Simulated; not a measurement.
# Preparing CsBr (Pm-3m) as a host crystal

Aim: the runs on the perfect crystal CsBr (Pm-3m) that a defect calculation needs first.

Program: an electronic-structure code. Level of theory: plane-wave PAW DFT, PBE; relaxation of the host's cell and atoms; PAW set soft_1, in the first sound run; inputs show where later runs differ. Results are calculated unless marked as measured.

Report form: the programs' logs are mostly left out.

**1. The structure**

The structure is cubic, space group Pm-3m (No. 221). Conventional cell: a = 4.326 Å, b = 4.326 Å, c = 4.326 Å, α = 90.00°, β = 90.00°, γ = 90.00°. Nearest to Cs lie 8 Br at 3.75 Å. Nearest to Br lie 8 Cs at 3.75 Å. Farther neighbours and most contacts between anions are not listed.

**2. Host cell relaxation**

Lattice and positions are set free, within the symmetry that the program keeps.

File cell/input.yaml:

```yaml
crystal:
  lattice:
    - [4.3256222, 0.0, 0.0]
    - [0.0, 4.3256222, 0.0]
    - [0.0, 0.0, 4.3256222]
  atoms:
    - { symbol: Cs, position: [0.0, 0.0, 0.0] }
    - { symbol: Br, position: [0.5, 0.5, 0.5] }
basis:
  ecutwfc: 420
  xc_grid: 2
hamiltonian:
  xc: pbe
  pseudopotentials: { kind: paw, paw: { folder: soft_1 } }
kpoints:
  mp_grid: { grid: [7, 7, 7] }
scf:
  occupations: { method: fixed }
  max_iter: 100
relax:
  f_tol: 0.005
  max_steps: 60
  cell: {}
output:
  forces: true
  stress: true
checkpoint:
  write: "../cell.run"
  compress: false
  write_wavefunctions: false
  write_every: 100000
```

Command:

```console
> dft run input.yaml --threads 4 --pin off --max-ram 17899MiB --backend cpu --events-out ev --progress --plain --runs-dir out
```

It took 1.6 s on 4 threads of Arm Neoverse V1, shared host; peak memory 0.34 GiB.

Relaxation path:

```
step  energy less that of the first step (eV)  largest force component (eV/Å)  pressure (GPa)  volume (Å³)
   1                                   0.0000                          0.0000            0.60        80.94
   2                                  -0.0039                          0.0000            0.37        82.25
   3                                  -0.0065                          0.0000            0.03        84.39
  4*                                  -0.0066                          0.0000            0.03        84.39
```

Relaxation steps marked * repeat the geometry before them on a plane-wave basis chosen anew for their cell, so energy and pressure can jump there.

The run keeps the 48 symmetry operations that it works with, so distortions that break them were not tested.

```csv
"conventional cell, symmetrised",before,after,change
a (Å),4.326,4.386,+1.4 %
b (Å),4.326,4.386,+1.4 %
c (Å),4.326,4.386,+1.4 %
volume (Å³/atom),40.47,42.20,+4.3 %
```

Final coordinates:

```xyz
2
Lattice="4.3863 0.0000 0.0000 0.0000 4.3863 0.0000 0.0000 0.0000 4.3863" Properties=species:S:1:pos:R:3 pbc="T T T"
Cs    0.0000    0.0000    0.0000
Br    2.1932    2.1932    2.1932
```

This step gave:

```
pressure : 0.02876 GPa
```

The relaxation ends with a pressure of 0.03 GPa.

**3. Dielectric tensors of the host**

The response to a uniform electric field gives the electronic dielectric tensor.

This step: plane-wave PAW DFPT, PBEsol; dielectric tensors, Born charges and zone-centre modes of the host; PAW set soft_1.

File eps/input.yaml:

```yaml
crystal:
  lattice:
    - [4.3863135234, 0.0, 0.0]
    - [0.0, 4.3863135234, 0.0]
    - [0.0, 0.0, 4.3863135234]
  atoms:
    - { symbol: Cs, position: [0.0, 0.0, 0.0] }
    - { symbol: Br, position: [0.5, 0.5, 0.5] }
basis:
  ecutwfc: 420
hamiltonian:
  xc: pbesol
  pseudopotentials: { kind: paw, paw: { folder: soft_1 }, xc_functional: pbe }
kpoints:
  mp_grid: { grid: [6, 6, 6] }
scf:
  occupations: { method: fixed }
  max_iter: 100
phonons:
  method: dfpt
  dielectric: true
  rigid_motions: translations
```

Wall time 8.4 s (4 threads); peak memory 0.5 GiB; 30 s of CPU time.

Electronic dielectric tensor:

```
2.98 0.00 0.00
0.00 2.98 0.00
0.00 0.00 2.98
```

Static dielectric tensor:

```
12.13  0.00  0.00
 0.00 12.13  0.00
 0.00  0.00 12.13
```

The electronic dielectric tensor is isotropic, 2.98. The static dielectric tensor is isotropic, 12.13.

**4. Host on a dense mesh**

This step: plane-wave PAW DFT, PBE; single point of the defect-free host, a test of the k-point sampling; PAW set soft_1.

File dense/input.yaml:

```yaml
crystal:
  lattice:
    - [4.3863135234, 0.0, 0.0]
    - [0.0, 4.3863135234, 0.0]
    - [0.0, 0.0, 4.3863135234]
  atoms:
    - { symbol: Cs, position: [0.0, 0.0, 0.0] }
    - { symbol: Br, position: [0.5, 0.5, 0.5] }
basis:
  ecutwfc: 420
  xc_grid: 2
hamiltonian:
  xc: pbe
  pseudopotentials: { kind: paw, paw: { folder: soft_1 } }
kpoints:
  mp_grid: { grid: [6, 6, 6] }
scf:
  occupations: { method: fermi_dirac, width: 0.01 }
  max_iter: 100
  lower_state_search: "off"
checkpoint:
  write: "../dense.run"
  compress: false
  write_wavefunctions: false
  write_every: 100000
```

Run time: 0.54 s. Hardware: 4 threads; peak memory 0.32 GiB; 1.6 s of CPU time.

**5. Defect free supercell at the zone centre**

The supercell is run at the zone centre, to see how far that sampling misses the dense mesh.

System of this step: CsBr (Pm-3m). The structure is cubic, space group Pm-3m (No. 221). The conventional cell has a = 4.386 Å, b = 4.386 Å, c = 4.386 Å, α = 90.00°, β = 90.00°, γ = 90.00°. Cs has 8 Br at 3.80 Å nearest. Br has 8 Cs at 3.80 Å nearest. Farther neighbours and most contacts between anions are not listed.

File pristine.sampling_gamma/input.yaml:

```yaml
crystal:
  lattice:
    - [0.0, 8.7726270469, 8.7726270469]
    - [8.7726270469, 0.0, 8.7726270469]
    - [8.7726270469, 8.7726270469, 0.0]
  atoms:
    - { symbol: Cs, position: [0.0, 0.0, 0.0] }
    - { symbol: Cs, position: [0.25, 0.25, 0.25] }
    - { symbol: Br, position: [0.125, 0.125, 0.125] }
    - { symbol: Br, position: [0.375, 0.375, 0.375] }
    - { symbol: Cs, position: [0.0, 0.0, 0.5] }
    - { symbol: Cs, position: [0.25, 0.25, 0.75] }
    - { symbol: Br, position: [0.125, 0.125, 0.625] }
    - { symbol: Br, position: [0.375, 0.375, 0.875] }
[... 20 atom lines left out ...]
    - { symbol: Cs, position: [0.5, 0.5, 0.5] }
    - { symbol: Cs, position: [0.75, 0.75, 0.75] }
    - { symbol: Br, position: [0.625, 0.625, 0.625] }
    - { symbol: Br, position: [0.875, 0.875, 0.875] }
basis:
  ecutwfc: 420
  xc_grid: 2
hamiltonian:
  xc: pbe
  pseudopotentials: { kind: paw, paw: { folder: soft_1 } }
kpoints:
  mp_grid: { grid: [1, 1, 1] }
scf:
  occupations: { method: fermi_dirac, width: 0.01 }
  max_iter: 100
  lower_state_search: "off"
checkpoint:
  write: "../pristine.sampling_gamma.run"
  compress: false
  write_wavefunctions: false
  write_every: 100000
```

Elapsed: 4.9 s, on 4 threads; peak memory 1.2 GiB; 18 s of CPU time.

**6. What came out**

| Quantity | Value |
| --- | --- |
| primitive cell vectors, lengths | 4.386, 4.386, 4.386 Å |
| electronic dielectric constant | 2.98 |
| static dielectric constant | 12.13 |
| gap on the k-mesh of the response run (PBEsol) | 4.08 eV |
| energy an atom at the zone centre alone less that on the dense mesh | 0.006 eV |

What this shows: Step 2: The cell grew by 4.3 % in volume. The k-mesh can miss the band edges, so this gap is an upper bound at this level. All at zero temperature.

[Logs are printed without paths, hosts, clocks, repeated set-up lines and the standing remarks that a program may print on its own settings, such as how far it seeks lower states.]

[Hosts, paths, dates, database ids (printed as entryN), source tags and the programs' standing remarks are cut or masked in the printed files.]

[Runs of the host that timed out are not shown.]

[For some hosts the program warned that the k-mesh of the response run may be too coarse for force constants and the static dielectric constant; such warnings are not always shown.]
